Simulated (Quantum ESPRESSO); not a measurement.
# Angle-resolved view of monolayer MgCl2, part 2 of 2

Wanted: the bands by layer, the work function or ionisation potential, and valence spectra of monolayer MgCl2.

Quantum ESPRESSO 7.5; DFT, PBEsol, plane waves, ultrasoft GBRV pseudopotentials, scalar-relativistic.

So far: The structure; Relaxation; Self-consistent run; Planar potential and vacuum level; Projected DOS and spectra; Bands by layer.

## Step 6: Bands by layer (continued)

A(k,E), top over k along the path and E. Zero: valence-band maximum.

Values in eV⁻¹, 12 rows by 16 columns, each cell a mean:
```
0.44 0.22 0.05 0.21 0.32 0.30 0.29 0.32 0.36 0.13 0.08 0.08 0.04 0.00 0.21 0.44
0.01 0.01 0.00 0.01 0.10 0.26 0.26 0.24 0.15 0.01 0.00 0.00 0.00 0.00 0.01 0.01
0.00 0.00 0.00 0.00 0.01 0.01 0.02 0.02 0.01 0.00 0.00 0.00 0.00 0.00 0.00 0.00
0.00 0.00 0.00 0.00 0.00 0.01 0.01 0.01 0.01 0.00 0.00 0.00 0.00 0.00 0.00 0.00
0.01 0.01 0.01 0.01 0.01 0.01 0.01 0.01 0.01 0.01 0.01 0.01 0.01 0.01 0.01 0.01
0.01 0.01 0.02 0.02 0.02 0.03 0.03 0.03 0.03 0.03 0.03 0.03 0.02 0.02 0.01 0.01
0.36 0.36 0.40 0.56 0.70 0.76 0.76 0.78 0.81 0.82 0.85 0.87 0.85 0.61 0.42 0.37
0.92 0.90 0.87 0.79 0.74 0.76 0.82 0.75 0.56 0.41 0.33 0.32 0.37 0.64 0.83 0.92
0.37 0.43 0.45 0.38 0.30 0.22 0.18 0.22 0.39 0.47 0.48 0.47 0.45 0.42 0.41 0.37
0.12 0.06 0.03 0.02 0.01 0.01 0.01 0.01 0.01 0.03 0.06 0.09 0.08 0.07 0.09 0.13
0.01 0.01 0.01 0.01 0.00 0.00 0.00 0.00 0.00 0.01 0.01 0.01 0.01 0.01 0.01 0.01
0.00 0.00 0.00 0.00 0.00 0.00 0.00 0.00 0.00 0.00 0.00 0.00 0.00 0.00 0.00 0.00
```
Columns: k along the path (Å⁻¹) from 0 to 2.73; rows upwards: E (eV) from -6.20 to 7.20.

A(k,E), middle over k along the path and E. Zero: valence-band maximum.

Ten even steps from '0' (0.00 eV⁻¹) to '9' (0.87 eV⁻¹), each cell a mean:
```
664101311110000110133331000466
000000012011111012200000000000
000000000220002210000000000000
000000000002220000000000000000
000000000000000000000000000000
000000000000000000000000000000
000000000000000000000000000000
000000000000000000000000000000
000000000000000000000000000000
000000000000000000000000000000
000000000000000000000000000000
000000001111111111111110000000
112223344444444433333333432211
998765322223332234444444446899
222233445666566544333334443222
000012232100000122200000000000
222210000000000000022222222222
000000000000000000000000000000
000000000000000000000000000000
000000000000000000000000000000
000000000000000000000000000000
000000000000000000000000000000
```
Columns: k along the path (Å⁻¹) from 0 to 2.73; rows upwards: E (eV) from -6.20 to 7.20.

Peaks of A(k,E) at the labelled points: for each region the eleven nearest the zero at most, each over 6 % of that point's highest, and the highest may be left out; weight and spread sum the levels within three half widths or 0.3 eV, so near peaks share levels. Peaks of the spectral function, the first 40 of 56 rows:

| point | weight on | E (eV) | A (1/eV) | weight near the peak | rms spread of levels (eV) |
| --- | --- | --- | --- | --- | --- |
| M | total | -2.86 | 4.024 | 1 | 0 |
| M | total | -1.76 | 4.187 | 1 | 0 |
| M | total | -1.3 | 4.444 | 1 | 0 |
| M | total | -0.9 | 8.241 | 2 | 0 |
| M | total | -0.42 | 4.242 | 1 | 0 |
| M | total | 7.06 | 7.864 | 2 | 0 |
| M | top | -2.86 | 1.312 | 0.326 | 0 |
| M | top | -1.76 | 1.613 | 0.389 | 0 |
| M | top | -1.3 | 1.524 | 0.346 | 0 |
| M | top | -0.9 | 2.328 | 0.558 | 0 |
| M | top | -0.42 | 1.682 | 0.403 | 0 |
| M | top | 7.06 | 2.294 | 0.584 | 0 |
| M | middle | -2.86 | 0.628 | 0.156 | 0 |
| M | middle | -1.76 | 0.272 | 0.059 | 0 |
| M | middle | -1.3 | 0.64 | 0.138 | 0 |
| M | middle | -0.9 | 2.115 | 0.525 | 0 |
| M | middle | -0.42 | 0.253 | 0.048 | 0 |
| M | middle | 7.06 | 1.726 | 0.439 | 0 |
| Γ | total | -1.78 | 4.227 | 1 | 0 |
| Γ | total | -1.3 | 8.13 | 2 | 0 |
| Γ | total | -0.62 | 4.226 | 1 | 0 |
| Γ | total | -0.08 | 8.027 | 2 | 0 |
| Γ | total | 5.28 | 3.989 | 1 | 0 |
| Γ | total | 6.44 | 3.964 | 1 | 0 |
| Γ | top | -1.78 | 1.182 | 0.275 | 0 |
| Γ | top | -1.3 | 2.902 | 0.717 | 0 |
| Γ | top | -0.62 | 1.229 | 0.285 | 0 |
| Γ | top | -0.08 | 3.107 | 0.777 | 0 |
| Γ | top | 5.28 | 1.235 | 0.309 | 0 |
| Γ | top | 6.44 | 1.422 | 0.359 | 0 |
| Γ | middle | -1.78 | 1.233 | 0.303 | 0 |
| Γ | middle | -1.3 | 0.897 | 0.214 | 0 |
| Γ | middle | -0.62 | 0.933 | 0.23 | 0 |
| Γ | middle | -0.08 | 0.564 | 0.136 | 0 |
| Γ | middle | 5.28 | 0.713 | 0.179 | 0 |
| Γ | middle | 6.44 | 0.449 | 0.113 | 0 |
| X | total | -2.74 | 4.024 | 1 | 0 |
| X | total | -1.64 | 4.143 | 1 | 0 |
| X | total | -1.14 | 4.352 | 1 | 0 |
| X | total | -0.78 | 4.403 | 1 | 0 |

States with weight above 0.08 nearest the zero at M of the zone, within the window kept, -2.9 to 7.5 eV (levels that the program groups as degenerate share a row):

| E (eV) | weight, total | weight, top | weight, middle |
| --- | --- | --- | --- |
| -2.86 | 1.00 | 0.33 | 0.16 |
| -1.77 | 1.00 | 0.39 | 0.06 |
| -1.30 | 1.00 | 0.35 | 0.14 |
| -0.91 | 2.00 | 0.56 | 0.53 |
| -0.42 | 1.00 | 0.40 | 0.05 |
| 7.05 | 2.00 | 0.58 | 0.44 |

States with weight above 0.08 nearest the zero at Γ of the zone, within the window kept, -2.9 to 7.5 eV (levels that the program groups as degenerate share a row):

| E (eV) | weight, total | weight, top | weight, middle |
| --- | --- | --- | --- |
| -1.78 | 1.00 | 0.28 | 0.30 |
| -1.30 | 2.00 | 0.72 | 0.21 |
| -0.63 | 1.00 | 0.28 | 0.23 |
| -0.08 | 2.00 | 0.78 | 0.14 |
| 5.28 | 1.00 | 0.31 | 0.18 |
| 6.43 | 1.00 | 0.36 | 0.11 |

States with weight above 0.08 nearest the zero at X of the zone, within the window kept, -2.9 to 7.5 eV (levels that the program groups as degenerate share a row):

| E (eV) | weight, total | weight, top | weight, middle |
| --- | --- | --- | --- |
| -2.75 | 1.00 | 0.59 | 0.16 |
| -1.65 | 1.00 | 0.23 | 0.21 |
| -1.14 | 1.00 | 0.00 | 0.09 |
| -0.79 | 1.00 | 0.12 | 0.21 |
| -0.44 | 1.00 | 0.33 | 0.14 |
| 0.00 | 1.00 | 0.77 | 0.08 |
| 6.88 | 1.00 | 0.10 | 0.23 |

## Step 7: Outcome

| Quantity | Value |
| --- | --- |
| ionisation potential | 8.05 eV |
| electron affinity (Kohn–Sham) | 2.77 eV |

**Reading.** The valence top of monolayer MgCl2 lies 8.05 eV below the vacuum and the lowest empty level 2.77 eV. The gap on the path is indirect, from X to Γ. At 21.2 eV the valence spectrum has its highest listed peaks within 10.8 eV at 0.7 eV (Cl 3p), 1.4 eV (Cl 3p) and 2.5 eV (Cl 3p). At 1486.7 eV the valence spectrum has its highest listed peaks within 13 eV at 0.7 eV (Cl 3p), 1.4 eV (Cl 3p) and 12.7 eV (Cl 3s). The shell named is the one with most of the intensity, cross sections included, not always the one with most states there. In the main run, from 1486.7 eV towards hard X-rays the Cl 3s share grows by 32 points, as its cross section falls more slowly with photon energy than those of the shells it gains on. The structure comes from a computed Materials Project entry, not from a measurement. The in-plane lattice is the parent's, not this functional's own, and band edges are sensitive to such strain. The affinity uses the Kohn–Sham gap, which is too small, so the true affinity is lower and the true ionisation potential usually higher.

Wall times in the study that this comes from, which may hold more runs than are used here (MgCl2, 3 atoms, cutoff 544.2 eV), on shared hosts:

| program | run | level | k-mesh | hardware | wall time |
| --- | --- | --- | --- | --- | --- |
| Quantum ESPRESSO's pw.x | relaxation of atoms | PBEsol+D3(BJ) | 6×6×1 | 4 MPI ranks of Intel Xeon Platinum 8259CL at 2.50GHz (Skylake/Cascade Lake) | 1.7 min |
| Quantum ESPRESSO's pw.x | SCF | PBEsol | 8×8×1 | 4 MPI ranks of Intel Xeon Platinum 8259CL at 2.50GHz (Skylake/Cascade Lake) | 30 s |
| Quantum ESPRESSO's pp.x and average.x | post-processing | PBEsol | 8×8×1 | 1 thread of Intel Xeon Platinum 8259CL at 2.50GHz (Skylake/Cascade Lake) | 4.1 s |
| Quantum ESPRESSO's projwfc.x | projections | PBEsol | 8×8×1 | 4 MPI ranks of Intel Xeon Platinum 8259CL at 2.50GHz (Skylake/Cascade Lake) | 1.8 s |
| Quantum ESPRESSO's pw.x | bands at fixed density | PBEsol | – | 4 MPI ranks of Intel Xeon Platinum 8259CL at 2.50GHz (Skylake/Cascade Lake) | 33 s |

Each time is that of one step. Some steps read the files of earlier runs, which need not all be listed here.

[Logs are printed without paths, hosts, clocks, repeated set-up lines and the standing remarks that a program may print on its own settings, such as how far it seeks lower states.]

[Hosts, paths, dates, database ids (printed as entryN), source tags and the programs' standing remarks are cut or masked in the printed files.]

[Maps of the electrostatic potential energy from the unnamed code leave out the sawtooth potential of an applied field or a dipole correction, so their vacuum need not be flat; work functions include it.]
